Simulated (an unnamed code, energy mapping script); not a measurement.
# Spin model of EuO from collinear orders

Aim: the exchange couplings of EuO from the energies of a few collinear orders, and the ordering temperature that they give.

Program: the unnamed code. Level of theory: PBEsol with U = 9 eV on Eu f, ortho-atomic projectors; plane waves, U on orthogonalised atomic orbitals unless named otherwise, collinear spin, no spin–orbit coupling. Results are calculated unless marked as measured.

The experiments to compare with:

For EuO, rock salt (undoped EuO, earlier literature), “Growth of EuO single crystals at reduced temperatures” (2016, arxiv:1611.07465) quotes earlier work: ordering temperature (Curie temperature of pristine EuO) 69 K [literature value quoted for comparison].

This is a report of a sequence of runs, with most program output left out.

## 1. The starting structure

It takes space group Fm-3m (No. 225, cubic). Conventional cell: a = 5.144 Å, b = 5.144 Å, c = 5.144 Å, α = 90.00°, β = 90.00°, γ = 90.00°. Nearest to Eu lie 6 O at 2.57 Å. Nearest to O lie 6 Eu at 2.57 Å. Farther neighbours and most contacts between anions are not listed.

A Hubbard U penalises fractional filling of the shell. It raises the cost of virtual hops to the neighbours, so couplings that rest on such hops usually weaken.

## 2. Seed run in the crystal's own cell

A corrected shell can settle in several orbital fillings. One parallel run, with an occupation width a fifth wider than the orders use, therefore is to supply the occupation matrices. All orders start from them.

File input.yaml:

```yaml
crystal:
  lattice:
    - [0.0, 2.57195, 2.57195]
    - [2.57195, 0.0, 2.57195]
    - [2.57195, 2.57195, 0.0]
  atoms:
    - { symbol: Eu, position: [0.0, 0.0, 0.0], spin: 7.0 }
    - { symbol: O, position: [0.5, 0.5, 0.5] }
magnetization:
  spin_polarized: true
kpoints:
  mp_grid: { grid: [13, 13, 13] }
hamiltonian:
  xc: pbesol
  hubbard:
    sites: [{ species: Eu, l: f, u_eff: 9.0 }]
    projectors: ortho-atomic
scf:
  occupations: { method: fermi_dirac, width: 0.06 }
output:
  eigenvalues: true
```

The run is started by

```console
$ dft run input.yaml --threads 4 --pin off --max-ram 8192MiB --backend cpu --events-out ev --progress --plain --runs-dir out
```

Elapsed: 47 s, on 4 threads of Arm Neoverse V2, shared host; peak memory 0.5 GiB.

This step gave:

| Property | Result |
| --- | --- |
| final state | ferromagnetic |
| electrons in the corrected shells | 6.97 e |
| largest moment | 6.783 μB |

## 3. Order 1: parallel, cell A of 4 atoms

Each cell gets its own parallel run on the same mesh, so that most of the mesh error cancels in the differences.

File input.yaml:

```yaml
crystal:
  lattice:
    - [0.0, -2.57195, -2.57195]
    - [-2.57195, 0.0, -2.57195]
    - [2.57195, 2.57195, -5.1439]
  atoms:
    - { symbol: Eu, position: [0.5, 0.5, 0.5], spin: 7.0 }
    - { symbol: Eu, position: [0.0, 0.0, 0.0], spin: 7.0 }
    - { symbol: O, position: [0.75, 0.75, 0.75] }
    - { symbol: O, position: [0.25, 0.25, 0.25] }
magnetization:
  spin_polarized: true
kpoints:
  mp_grid: { grid: [13, 13, 13] }
hamiltonian:
  xc: pbesol
  hubbard:
    sites:
      - { species: Eu, l: f, u_eff: 9.0 }
      - { site: 0, l: f, u_eff: 9.0, starting_ns: [{ spin: up, occupation_matrix: eu1_major }, { spin: down, occupation_matrix: eu1_minor }] }
      - { site: 1, l: f, u_eff: 9.0, starting_ns: [{ spin: up, occupation_matrix: eu1_major }, { spin: down, occupation_matrix: eu1_minor }] }
    projectors: ortho-atomic
    occupation_matrices:
      eu1_major:
        matrix:
          - [0.993, 0.0, 0.0, 0.0, 0.0, 0.0, 0.0]
          - [0.0, 0.994, 0.0, 0.0, 0.0, 0.001, 0.0]
          - [0.0, 0.0, 0.994, 0.0, 0.0, 0.0, -0.001]
          - [0.0, 0.0, 0.0, 0.995, 0.0, 0.0, 0.0]
          - [0.0, 0.0, 0.0, 0.0, 0.991, 0.0, 0.0]
          - [0.0, 0.001, 0.0, 0.0, 0.0, 0.994, 0.0]
          - [0.0, 0.0, -0.001, 0.0, 0.0, 0.0, 0.994]
      eu1_minor:
        matrix:
          - [0.004, 0.0, 0.0, 0.0, 0.0, 0.0, 0.0]
          - [0.0, 0.002, 0.0, 0.0, 0.0, -0.001, 0.0]
          - [0.0, 0.0, 0.002, 0.0, 0.0, 0.0, 0.001]
          - [0.0, 0.0, 0.0, 0.001, 0.0, 0.0, 0.0]
          - [0.0, 0.0, 0.0, 0.0, 0.001, 0.0, 0.0]
          - [0.0, -0.001, 0.0, 0.0, 0.0, 0.003, 0.0]
          - [0.0, 0.0, 0.001, 0.0, 0.0, 0.0, 0.003]
scf:
  occupations: { method: fermi_dirac, width: 0.05 }
output:
  eigenvalues: true
```

The job ended after 62 s (4 threads; peak memory 2.4 GiB; 3.7 min of CPU time).

Spin moment in the sphere by atom:

```
atom  spin moment in the sphere (μB)
 Eu1                            6.78
 Eu2                            6.78
  O3                           -0.09
  O4                           -0.09
```

The run ends ferromagnetic.

## 4. Compensated +− start in cell A (4 atoms)

This order reverses 6 of the 12 neighbours at 3.64 Å, 6 of the 6 neighbours at 5.14 Å and 12 of the 24 neighbours at 6.30 Å, counted for an average magnetic atom.

Edit input.yaml of step 3 so:

```diff
@@ -7,3 +7,3 @@
     - { symbol: Eu, position: [0.5, 0.5, 0.5], spin: 7.0 }
-    - { symbol: Eu, position: [0.0, 0.0, 0.0], spin: 7.0 }
+    - { symbol: Eu, position: [0.0, 0.0, 0.0], spin: -7.0 }
     - { symbol: O, position: [0.75, 0.75, 0.75] }
@@ -20,3 +20,3 @@
       - { site: 0, l: f, u_eff: 9.0, starting_ns: [{ spin: up, occupation_matrix: eu1_major }, { spin: down, occupation_matrix: eu1_minor }] }
-      - { site: 1, l: f, u_eff: 9.0, starting_ns: [{ spin: up, occupation_matrix: eu1_major }, { spin: down, occupation_matrix: eu1_minor }] }
+      - { site: 1, l: f, u_eff: 9.0, starting_ns: [{ spin: up, occupation_matrix: eu1_minor }, { spin: down, occupation_matrix: eu1_major }] }
     projectors: ortho-atomic
```

It took 61 s on 4 threads; peak memory 2.5 GiB; 4 min of CPU time.

Spin moment in the sphere by atom:

```
atom  spin moment in the sphere (μB)
 Eu1                            6.78
 Eu2                           -6.78
  O3                            0.00
  O4                            0.00
```

The run ends antiferromagnetic, 14.34 meV a magnetic atom above the parallel order of its cell.

## 5. Parallel start in cell B (4 atoms)

The parallel order again, as the reference for this cell.

This run holds the same structure in another cell (c 6.300 → 5.144 Å, α 73.2 → 90.0°, β 73.2 → 90.0°, γ 60.0 → 90.0°).

Edit input.yaml of step 4 so:

```diff
@@ -3,9 +3,9 @@
     - [0.0, -2.57195, -2.57195]
-    - [-2.57195, 0.0, -2.57195]
-    - [2.57195, 2.57195, -5.1439]
+    - [0.0, 2.57195, -2.57195]
+    - [5.1439, 0.0, 0.0]
   atoms:
     - { symbol: Eu, position: [0.5, 0.5, 0.5], spin: 7.0 }
-    - { symbol: Eu, position: [0.0, 0.0, 0.0], spin: -7.0 }
-    - { symbol: O, position: [0.75, 0.75, 0.75] }
-    - { symbol: O, position: [0.25, 0.25, 0.25] }
+    - { symbol: Eu, position: [0.0, 0.0, 0.0], spin: 7.0 }
+    - { symbol: O, position: [0.5, 0.5, 0.0] }
+    - { symbol: O, position: [0.0, 0.0, 0.5] }
 magnetization:
@@ -13,3 +13,3 @@
 kpoints:
-  mp_grid: { grid: [13, 13, 13] }
+  mp_grid: { grid: [11, 11, 8] }
 hamiltonian:
@@ -20,3 +20,3 @@
       - { site: 0, l: f, u_eff: 9.0, starting_ns: [{ spin: up, occupation_matrix: eu1_major }, { spin: down, occupation_matrix: eu1_minor }] }
-      - { site: 1, l: f, u_eff: 9.0, starting_ns: [{ spin: up, occupation_matrix: eu1_minor }, { spin: down, occupation_matrix: eu1_major }] }
+      - { site: 1, l: f, u_eff: 9.0, starting_ns: [{ spin: up, occupation_matrix: eu1_major }, { spin: down, occupation_matrix: eu1_minor }] }
     projectors: ortho-atomic
```

Elapsed: 20 s, on 4 threads; peak memory 0.95 GiB; 69 s of CPU time.

The run ends ferromagnetic. For each magnetic atom its energy differs from the parallel run of the first cell by 0.02 meV, an error that one common reference would have brought in.

## 6. Order 4: compensated +−, cell B of 4 atoms

This order reverses 8 of the 12 neighbours at 3.64 Å, 0 of the 6 neighbours at 5.14 Å and 16 of the 24 neighbours at 6.30 Å, counted for an average magnetic atom.

Edit input.yaml of step 5 so:

```diff
@@ -7,3 +7,3 @@
     - { symbol: Eu, position: [0.5, 0.5, 0.5], spin: 7.0 }
-    - { symbol: Eu, position: [0.0, 0.0, 0.0], spin: 7.0 }
+    - { symbol: Eu, position: [0.0, 0.0, 0.0], spin: -7.0 }
     - { symbol: O, position: [0.5, 0.5, 0.0] }
@@ -20,3 +20,3 @@
       - { site: 0, l: f, u_eff: 9.0, starting_ns: [{ spin: up, occupation_matrix: eu1_major }, { spin: down, occupation_matrix: eu1_minor }] }
-      - { site: 1, l: f, u_eff: 9.0, starting_ns: [{ spin: up, occupation_matrix: eu1_major }, { spin: down, occupation_matrix: eu1_minor }] }
+      - { site: 1, l: f, u_eff: 9.0, starting_ns: [{ spin: up, occupation_matrix: eu1_minor }, { spin: down, occupation_matrix: eu1_major }] }
     projectors: ortho-atomic
```

Run time: 17 s. Hardware: 4 threads; peak memory 0.99 GiB.

The run ends antiferromagnetic, 16.20 meV a magnetic atom above the parallel order of its cell.

## 7. Parallel start in cell C (6 atoms)

Edit input.yaml of step 6 so:

```diff
@@ -2,10 +2,12 @@
   lattice:
-    - [0.0, -2.57195, -2.57195]
+    - [0.0, 2.57195, 2.57195]
     - [0.0, 2.57195, -2.57195]
-    - [5.1439, 0.0, 0.0]
+    - [-7.71585, -2.57195, 0.0]
   atoms:
-    - { symbol: Eu, position: [0.5, 0.5, 0.5], spin: 7.0 }
-    - { symbol: Eu, position: [0.0, 0.0, 0.0], spin: -7.0 }
+    - { symbol: Eu, position: [0.0, 0.0, 0.0], spin: 7.0 }
+    - { symbol: Eu, position: [0.333333333, 0.333333333, 0.666666667], spin: 7.0 }
+    - { symbol: Eu, position: [0.666666667, 0.666666667, 0.333333333], spin: 7.0 }
+    - { symbol: O, position: [0.833333333, 0.833333333, 0.666666667] }
+    - { symbol: O, position: [0.166666667, 0.166666667, 0.333333333] }
     - { symbol: O, position: [0.5, 0.5, 0.0] }
-    - { symbol: O, position: [0.0, 0.0, 0.5] }
 magnetization:
@@ -13,3 +15,3 @@
 kpoints:
-  mp_grid: { grid: [11, 11, 8] }
+  mp_grid: { grid: [11, 11, 11] }
 hamiltonian:
@@ -20,3 +22,4 @@
       - { site: 0, l: f, u_eff: 9.0, starting_ns: [{ spin: up, occupation_matrix: eu1_major }, { spin: down, occupation_matrix: eu1_minor }] }
-      - { site: 1, l: f, u_eff: 9.0, starting_ns: [{ spin: up, occupation_matrix: eu1_minor }, { spin: down, occupation_matrix: eu1_major }] }
+      - { site: 1, l: f, u_eff: 9.0, starting_ns: [{ spin: up, occupation_matrix: eu1_major }, { spin: down, occupation_matrix: eu1_minor }] }
+      - { site: 2, l: f, u_eff: 9.0, starting_ns: [{ spin: up, occupation_matrix: eu1_major }, { spin: down, occupation_matrix: eu1_minor }] }
     projectors: ortho-atomic
```

It took 58 s on 4 threads; peak memory 2 GiB.

The run ends ferromagnetic. For each magnetic atom its energy differs from the parallel run of the first cell by -0.05 meV, an error that one common reference would have brought in.

## 8. Run 6 (uncompensated ++−; cell C, 6 atoms)

This order reverses 5.33 of the 12 neighbours at 3.64 Å, 1.33 of the 6 neighbours at 5.14 Å and 16 of the 24 neighbours at 6.30 Å, counted for an average magnetic atom.

Edit input.yaml of step 7 so:

```diff
@@ -8,3 +8,3 @@
     - { symbol: Eu, position: [0.333333333, 0.333333333, 0.666666667], spin: 7.0 }
-    - { symbol: Eu, position: [0.666666667, 0.666666667, 0.333333333], spin: 7.0 }
+    - { symbol: Eu, position: [0.666666667, 0.666666667, 0.333333333], spin: -7.0 }
     - { symbol: O, position: [0.833333333, 0.833333333, 0.666666667] }
@@ -23,3 +23,3 @@
       - { site: 1, l: f, u_eff: 9.0, starting_ns: [{ spin: up, occupation_matrix: eu1_major }, { spin: down, occupation_matrix: eu1_minor }] }
-      - { site: 2, l: f, u_eff: 9.0, starting_ns: [{ spin: up, occupation_matrix: eu1_major }, { spin: down, occupation_matrix: eu1_minor }] }
+      - { site: 2, l: f, u_eff: 9.0, starting_ns: [{ spin: up, occupation_matrix: eu1_minor }, { spin: down, occupation_matrix: eu1_major }] }
     projectors: ortho-atomic
```

Wall time 57 s (4 threads); peak memory 2 GiB.

The run ends ferrimagnetic, 11.30 meV a magnetic atom above the parallel order of its cell.

## 9. Parallel start in cell D (6 atoms)

This run holds the same structure in another cell (b 3.637 → 5.144 Å, c 8.133 → 6.300 Å, α 102.9 → 114.1°, β 102.9 → 106.8°).

Edit input.yaml of step 8 so:

```diff
@@ -2,12 +2,12 @@
   lattice:
-    - [0.0, 2.57195, 2.57195]
-    - [0.0, 2.57195, -2.57195]
-    - [-7.71585, -2.57195, 0.0]
+    - [0.0, -2.57195, -2.57195]
+    - [-5.1439, 0.0, 0.0]
+    - [2.57195, 5.1439, -2.57195]
   atoms:
+    - { symbol: Eu, position: [0.666666667, 0.666666667, 0.333333333], spin: 7.0 }
+    - { symbol: Eu, position: [0.333333333, 0.333333333, 0.666666667], spin: 7.0 }
     - { symbol: Eu, position: [0.0, 0.0, 0.0], spin: 7.0 }
-    - { symbol: Eu, position: [0.333333333, 0.333333333, 0.666666667], spin: 7.0 }
-    - { symbol: Eu, position: [0.666666667, 0.666666667, 0.333333333], spin: -7.0 }
-    - { symbol: O, position: [0.833333333, 0.833333333, 0.666666667] }
-    - { symbol: O, position: [0.166666667, 0.166666667, 0.333333333] }
-    - { symbol: O, position: [0.5, 0.5, 0.0] }
+    - { symbol: O, position: [0.666666667, 0.166666667, 0.333333333] }
+    - { symbol: O, position: [0.333333333, 0.833333333, 0.666666667] }
+    - { symbol: O, position: [0.0, 0.5, 0.0] }
 magnetization:
@@ -23,3 +23,3 @@
       - { site: 1, l: f, u_eff: 9.0, starting_ns: [{ spin: up, occupation_matrix: eu1_major }, { spin: down, occupation_matrix: eu1_minor }] }
-      - { site: 2, l: f, u_eff: 9.0, starting_ns: [{ spin: up, occupation_matrix: eu1_minor }, { spin: down, occupation_matrix: eu1_major }] }
+      - { site: 2, l: f, u_eff: 9.0, starting_ns: [{ spin: up, occupation_matrix: eu1_major }, { spin: down, occupation_matrix: eu1_minor }] }
     projectors: ortho-atomic
```

The job ended after 1.8 min (4 threads; peak memory 3.1 GiB).

The run ends ferromagnetic. For each magnetic atom its energy differs from the parallel run of the first cell by -0.08 meV, an error that one common reference would have brought in.

[end of part 1 of 2]

[Logs and program files are shortened in this print: banners, set-up blocks, solver, clock and traceback lines can be left out without a mark of their own.]

[Logs are printed without paths, hosts, clocks, repeated set-up lines and the standing remarks that a program may print on its own settings, such as how far it seeks lower states.]

[Hosts, paths, dates, database ids (printed as entryN), source tags and the programs' standing remarks are cut or masked in the printed files.]

[Where a cell is said to come from a database of computed structures, the database is the Materials Project.]
